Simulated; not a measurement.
# Cost against accuracy in the optics of GaN

Settings are changed, step by step, from a base run on GaN. The cell comes from an older database entry, whose edges can differ from later determinations, mostly by under a per cent.

Program: an electronic-structure code. Level of theory: DFT, PBE, plane-wave PAW, default files, scalar-relativistic, independent-particle optical response without local fields. Results are calculated unless marked as measured.

The database entry behind the starting cell differs from later determinations by our own check (about 0.3 % short, ideal inner coordinate), so it need not match the best structure at ambient conditions.

**1. The structure**

It takes space group P6_3mc (No. 186, hexagonal). Conventional cell: a = 3.180 Å, b = 3.180 Å, c = 5.166 Å, α = 90.00°, β = 90.00°, γ = 120.00°. Ga has 4 N at 1.94 to 1.95 Å nearest. N has 4 Ga at 1.94 to 1.95 Å nearest. Farther neighbours and most contacts between anions are not listed.

**2. Spectrum**

With the density converged, the vertical transitions are summed over the zone.

File input.yaml:

```yaml
crystal:
  lattice:
    - [3.18, 0.0, 0.0]
    - [-1.59, 2.753960784, 0.0]
    - [0.0, 0.0, 5.166]
  atoms:
    - { symbol: Ga, position: [0.6666666667, 0.3333333333, 0.5] }
    - { symbol: Ga, position: [0.3333333333, 0.6666666667, 0.0] }
    - { symbol: "N", position: [0.6666666667, 0.3333333333, 0.875] }
    - { symbol: "N", position: [0.3333333333, 0.6666666667, 0.375] }
kpoints:
  mp_grid: { grid: [8, 8, 5] }
scf:
  occupations: { method: fixed }
hamiltonian:
  xc: pbe
  pseudopotentials: { kind: paw }
output:
  optics:
    e_range: [0, 22]
    de: 0.05
    sigma: 0.15
    nscf_kmesh: { grid: [12, 12, 6] }
    bands: { spectra_wanted_up_to: 22 }
```

On the command line:

```
$ dft run input.yaml --threads 4 --pin off --max-ram 8192MiB --backend cpu --events-out ev --progress --plain --runs-dir out
```

Numbers of over 12 decimals in the logs are rounded to 6 here.

Output:

```text
[...]
Crystal: 4 atoms, lattice volume = 45.242 Å³
Basis set: ecut = 420 eV, 881 PW (Γ)
Bands: 22, of which v1, the nominal top of the filled ones, is band 18 counted from 1 (17 counted from 0)
[...]
Space group: P63mc (ITA 186), of the structure as read, at distance tolerance 3.6e-5 Å
k-points: 30 of 320 (time reversal used)
[...]
preconditioner: auto → Resta (q_TF=auto, 2.626 Å⁻¹)  ε∞=5.0  [insulator: Δε(μ)=1.958 eV  Ē_g=16.647 eV  n_scr=22 (ndim 8)  ℏωp=33.1 eV  f_vac=0.008  ε∞_Penn≈5.0]
[...]
SCF 1 converged in 9 iterations: F = -8335.795994 eV  dr2 = 2.39e-12
[...]
SCF converged after 9 iterations
Free energy (F): -8335.795994 eV
[...]
Fermi energy:    9.852163 eV
[...]
(head of the table of spectra)
# eps_inf(xx yy zz) = 5.880727 5.880727 5.998069
# eps_inf_bands = all
# eps_inf_summed_bands(xx yy zz) = 5.792514 5.792514 5.910225
# eps_inf_completed(xx yy zz) = 5.880727 5.880727 5.998069
# k_sum = mesh_cells
# eps2_relative_error = 0.0003
# eps_inf_relative_error = 0.0037
# f_sum_n_eff(xx yy zz) = 16.484532 16.484532 16.516438 of n_electrons = 36.000000
# f_sum_n_eff_momentum_only(xx yy zz) = 15.000033 15.000033 14.983806
# n_bands = 47
# n_bands_set_by = photon_energy
# valid_up_to_ev = 35.369035
# evaluated_top_ev = 58.200000
# all_electron_strengths = true
# band_completion = completed
# lanczos_steps = 7
# wanted_up_to_ev = 22.000000
# change_inside_cells = 0.0008 (estimated)
```

Run time: 42 s. Hardware: 4 threads of Intel Xeon at 2.80GHz (Skylake/Cascade Lake), shared host; peak memory 0.99 GiB; 2.7 min of CPU time.

Read-outs, printed or worked out from the files:

| Quantity | Value |
| --- | --- |
| electronic dielectric constant ε∞, mean over x, y and z (by symmetry where fewer were run) | 5.920 |
| absorption onset, first axis (α over 10⁴ cm⁻¹, or the direct gap if that lies higher) | 1.975 eV |
| main peak of Im epsilon, first axis | 7.909 eV |
| photocurrent from vertical transitions in a film 500 nm thick on a perfect mirror (two passes), AM1.5G, no front reflection, all carriers collected | 14.53 mA/cm² |
| least direct gap on the mesh | 1.964 eV |
| bands summed | 47 |
| spectra valid up to | 35.37 eV |
| program's estimate of the k-sum error in Im epsilon | 0.03 % |
| electrons in the f-sum | 16.48 |

The Im ε has structure finer than the step of the table below, so its rows give means over 0.5 eV, whole bins alone (the curve runs from 0 to 22 eV). Peaks (eV: height): E ∥ x or y 6.60: 8.11, 7.90: 8.86, 9.05: 7.21, 11.00: 7.29; E ∥ z 5.90: 9.44, 7.85: 8.44, 9.75: 6.33, 10.75: 10.5, 11.50: 8.95.

Im ε against photon energy; means over each step:

| photon energy (eV) | E ∥ x or y | E ∥ z |
| --- | --- | --- |
| 1.5 | 5.9e-4 | 1.3e-4 |
| 2.0 | 0.365 | 0.289 |
| 2.5 | 1.06 | 1.09 |
| 3.0 | 1.28 | 1.39 |
| 3.5 | 1.40 | 1.57 |
| 4.0 | 1.52 | 1.73 |
| 4.5 | 1.72 | 1.95 |
| 5.0 | 2.23 | 2.34 |
| 5.5 | 4.77 | 4.33 |
| 6.0 | 6.04 | 9.00 |
| 6.5 | 7.31 | 7.82 |
| 7.0 | 6.65 | 7.11 |
| 7.5 | 6.64 | 7.16 |
| 8.0 | 8.49 | 7.34 |
| 8.5 | 5.75 | 4.09 |
| 9.0 | 6.65 | 3.88 |
| 9.5 | 6.32 | 5.53 |
| 10.0 | 4.99 | 4.78 |
| 10.5 | 4.64 | 6.48 |
| 11.0 | 6.94 | 8.59 |
| 11.5 | 6.81 | 8.27 |
| 12.0 | 5.09 | 4.48 |
| 12.5 | 3.38 | 2.58 |
| 13.0 | 2.28 | 1.94 |
| 13.5 | 1.97 | 1.76 |
| 14.0 | 1.86 | 1.65 |
| 14.5 | 1.52 | 1.60 |
| 15.0 | 1.21 | 1.58 |
| 15.5 | 1.04 | 1.22 |
| 16.0 | 0.842 | 0.938 |
| 16.5 | 0.757 | 0.726 |
| 17.0 | 0.897 | 0.676 |
| 17.5 | 0.706 | 0.569 |
| 18.0 | 0.713 | 0.655 |
| 18.5 | 0.687 | 0.630 |
| 19.0 | 0.637 | 0.594 |
| 19.5 | 0.549 | 0.581 |
| 20.0 | 0.507 | 0.578 |
| 20.5 | 0.486 | 0.556 |
| 21.0 | 0.517 | 0.561 |
| 21.5 | 0.536 | 0.569 |

**3. Sum at the mesh points, 11×11×6**

Without k·p interpolation the sum runs over the mesh points alone, as most programs do it; it is cheaper and noisier.

input.yaml, as its differences from that of step 2:

```diff
@@ -22,3 +22,4 @@
     sigma: 0.15
-    nscf_kmesh: { grid: [12, 12, 6] }
+    nscf_kmesh: { grid: [11, 11, 6] }
+    kdotp_interpolation: "off"
     bands: { spectra_wanted_up_to: 22 }
```

Output:

```text
[...]
Crystal: 4 atoms, lattice volume = 45.242 Å³
Basis set: ecut = 420 eV, 881 PW (Γ)
Bands: 22, of which v1, the nominal top of the filled ones, is band 18 counted from 1 (17 counted from 0)
[...]
k-points: 30 of 320 (time reversal used)
[...]
SCF 1 converged in 9 iterations: F = -8335.795994 eV  dr2 = 2.39e-12
[...]
SCF converged after 9 iterations
Free energy (F): -8335.795994 eV
[...]
Fermi energy:    9.852163 eV
[...]
(head of the table of spectra)
# eps_inf(xx yy zz) = 5.906366 5.906366 6.031244
# eps_inf_bands = all
# eps_inf_summed_bands(xx yy zz) = 5.818179 5.818179 5.943369
# eps_inf_completed(xx yy zz) = 5.906366 5.906366 6.031244
# k_sum = mesh_points (output.optics.kdotp_interpolation: off)
# eps_inf_relative_error = 0.0139
# f_sum_n_eff(xx yy zz) = 16.483076 16.483076 16.506729 of n_electrons = 36.000000
# f_sum_n_eff_momentum_only(xx yy zz) = 15.004068 15.004068 14.987234
# n_bands = 47
# n_bands_set_by = photon_energy
# valid_up_to_ev = 36.166666
# evaluated_top_ev = 58.200000
# all_electron_strengths = true
# band_completion = completed
# lanczos_steps = 7
# wanted_up_to_ev = 22.000000
```

The job ended after 6.9 s (4 threads; peak memory 0.52 GiB; 24 s of CPU time).

Numbers from this step:

| Quantity | Value |
| --- | --- |
| electronic dielectric constant ε∞, mean over x, y and z (by symmetry where fewer were run) | 5.948 |
| spectra valid up to | 36.17 eV |

The sum runs over mesh points 0.21 Å⁻¹ apart with no interpolation, so peaks are partly noise of the mesh and static values carry its error.

The Im ε, E ∥ x or y has structure finer than the step of the table below, so its rows give means over 1 eV, whole bins alone (the curve runs from 0 to 22 eV). Peaks (eV: height): base run 6.6: 8.11, 7.9: 8.86, 9.1: 7.21, 11.0: 7.29; sum at the mesh points, 11×11×6 5.2: 4.69, 6.0: 6.49, 6.5: 10.6, 8.1: 8.65, 8.8: 8.98, 9.6: 6.47, 11.0: 7.60.

The runs together, line E ∥ x or y. Im ε, E ∥ x or y against photon energy; means over each step:

| photon energy (eV) | base run | sum at the mesh points, 11×11×6 |
| --- | --- | --- |
| 1 | 0 | 0 |
| 2 | 0.427 | 0.357 |
| 3 | 1.27 | 1.51 |
| 4 | 1.53 | 1.58 |
| 5 | 2.49 | 2.53 |
| 6 | 6.14 | 6.26 |
| 7 | 6.83 | 6.70 |
| 8 | 7.64 | 6.98 |
| 9 | 6.19 | 6.71 |
| 10 | 5.11 | 4.98 |
| 11 | 6.51 | 6.63 |
| 12 | 5.13 | 5.07 |
| 13 | 2.39 | 2.44 |
| 14 | 1.81 | 1.85 |
| 15 | 1.23 | 1.13 |
| 16 | 0.855 | 0.898 |
| 17 | 0.821 | 0.834 |
| 18 | 0.702 | 0.700 |
| 19 | 0.631 | 0.626 |
| 20 | 0.506 | 0.510 |
| 21 | 0.525 | 0.517 |

ε∞ goes from 5.92 to 5.95 and the least direct gap stays at 1.96 eV, in 16 % of the base run's time.

**4. Norm-conserving files**

Norm-conserving potentials need a higher cutoff and treat the core region otherwise than PAW, so they check the potentials.

This step: DFT, PBE, plane waves, norm-conserving files, scalar-relativistic, independent-particle optical response without local fields.

input.yaml, as its differences from that of step 3:

```diff
@@ -16,3 +16,3 @@
   xc: pbe
-  pseudopotentials: { kind: paw }
+  pseudopotentials: { kind: nc }
 output:
@@ -22,4 +22,3 @@
     sigma: 0.15
-    nscf_kmesh: { grid: [11, 11, 6] }
-    kdotp_interpolation: "off"
+    nscf_kmesh: { grid: [12, 12, 6] }
     bands: { spectra_wanted_up_to: 22 }
```

Output:

```text
[...]
Crystal: 4 atoms, lattice volume = 45.242 Å³
Basis set: ecut = 1240 eV, 4499 PW (Γ)
Bands: 22, of which v1, the nominal top of the filled ones, is band 18 counted from 1 (17 counted from 0)
[...]
k-points: 30 of 320 (time reversal used)
[...]
SCF 1 converged in 8 iterations: F = -4752.666090 eV  dr2 = 5.58e-9
[...]
SCF converged after 8 iterations
Free energy (F): -4752.666090 eV
[...]
Fermi energy:    10.807770 eV
[...]
(head of the table of spectra)
# eps_inf(xx yy zz) = 5.959187 5.959187 6.077724
# eps_inf_bands = all
# eps_inf_summed_bands(xx yy zz) = 5.836722 5.836722 5.955473
# eps_inf_completed(xx yy zz) = 5.959187 5.959187 6.077724
# k_sum = mesh_cells
# eps2_relative_error = 0.0003
# eps_inf_relative_error = 0.0037
# f_sum_n_eff(xx yy zz) = 18.321306 18.321306 18.339717 of n_electrons = 36.000000
# f_sum_n_eff_momentum_only(xx yy zz) = 16.528394 16.528394 16.541660
# n_bands = 48
# n_bands_set_by = photon_energy
# valid_up_to_ev = 36.734340
# evaluated_top_ev = 58.200000
# band_completion = completed
# lanczos_steps = 12
# wanted_up_to_ev = 22.000000
# change_inside_cells = 0.0006 (estimated)
```

Run time: 56 s. Hardware: 4 threads; peak memory 1.3 GiB; 3.6 min of CPU time.

Read-outs, printed or worked out from the files:

- electronic dielectric constant ε∞, mean over x, y and z (by symmetry where fewer were run): 5.999
- absorption onset, first axis (α over 10⁴ cm⁻¹, or the direct gap if that lies higher): 1.998 eV
- main peak of Im epsilon, first axis: 7.905 eV
- photocurrent from vertical transitions in a film 500 nm thick on a perfect mirror (two passes), AM1.5G, no front reflection, all carriers collected: 14.06 mA/cm²
- least direct gap on the mesh: 1.986 eV
- bands summed: 48
- spectra valid up to: 36.73 eV
- electrons in the f-sum: 18.32

The Im ε, E ∥ x or y has structure finer than the step of the table below, so its rows give means over 1 eV, whole bins alone (the curve runs from 0 to 22 eV). Peaks (eV: height): base run 6.6: 8.11, 7.9: 8.86, 9.1: 7.21, 11.0: 7.29; norm-conserving files 6.6: 8.10, 7.9: 8.85, 9.1: 7.21, 11.0: 7.40.

The runs together, line E ∥ x or y. The Im ε, E ∥ x or y by photon energy; means over each step:

| photon energy (eV) | base run | norm-conserving files |
| --- | --- | --- |
| 1 | 0 | 0 |
| 2 | 0.427 | 0.400 |
| 3 | 1.27 | 1.25 |
| 4 | 1.53 | 1.52 |
| 5 | 2.49 | 2.45 |
| 6 | 6.14 | 6.09 |
| 7 | 6.83 | 6.84 |
| 8 | 7.64 | 7.63 |
| 9 | 6.19 | 6.19 |
| 10 | 5.11 | 5.12 |
| 11 | 6.51 | 6.59 |
| 12 | 5.13 | 5.22 |
| 13 | 2.39 | 2.44 |
| 14 | 1.81 | 1.85 |
| 15 | 1.23 | 1.26 |
| 16 | 0.855 | 0.867 |
| 17 | 0.821 | 0.821 |
| 18 | 0.702 | 0.739 |
| 19 | 0.631 | 0.698 |
| 20 | 0.506 | 0.544 |
| 21 | 0.525 | 0.580 |

ε∞ goes from 5.92 to 6.00, the least direct gap goes from 1.96 to 1.99 eV, the onset goes from 1.97 to 2.00 eV and the main peak stays at 7.91 eV, at 1.3 times the base run's time.

**5. Cost and result**

Times are for 4 threads of Intel Xeon at 2.80GHz (Skylake/Cascade Lake), shared host. The series side by side:

| no. | run | electronic dielectric constant ε∞, mean over x, y and z (by symmetry where fewer were run) | least direct gap on the mesh (eV) | time | memory (GiB) |
| --- | --- | --- | --- | --- | --- |
| 1 | spectrum | 5.920 | 1.964 | 42 s | 0.99 |
| 2 | sum at the mesh points, 11×11×6 (k not converged) | 5.948 | 1.964 | 6.9 s | 0.52 |
| 3 | norm-conserving files | 5.999 | 1.986 | 56 s | 1.3 |

**6. What came out**

* electronic dielectric constant ε∞, mean over x, y and z (by symmetry where fewer were run) (independent particles): 5.92
* absorption onset, first axis (α over 10⁴ cm⁻¹, or the direct gap if that lies higher): 1.97 eV
* main peak of Im epsilon, first axis: 7.91 eV
* photocurrent from vertical transitions in a film 500 nm thick on a perfect mirror (two passes), AM1.5G, no front reflection, all carriers collected: 14.5 mA/cm²

**Reading.** ε∞ moves most in “norm-conserving files” (+1 %). It changes by under 1 % in “sum at the mesh points, 11×11×6”. Absorption passes 10⁴ cm⁻¹ from the direct gap on, 1.96 eV, inside the visible range. Excitons and phonon-assisted transitions are missing, and so are local fields; PBE gaps are as a rule too small, which pulls the onset down and ε∞ up. In the base run ε includes the program's bounded estimate of what the bands above those summed add.

[Logs are printed without paths, hosts, clocks, repeated set-up lines and the standing remarks that a program may print on its own settings, such as how far it seeks lower states.]

[Hosts, paths, dates, database ids (printed as entryN), source tags and the programs' standing remarks are cut or masked in the printed files.]
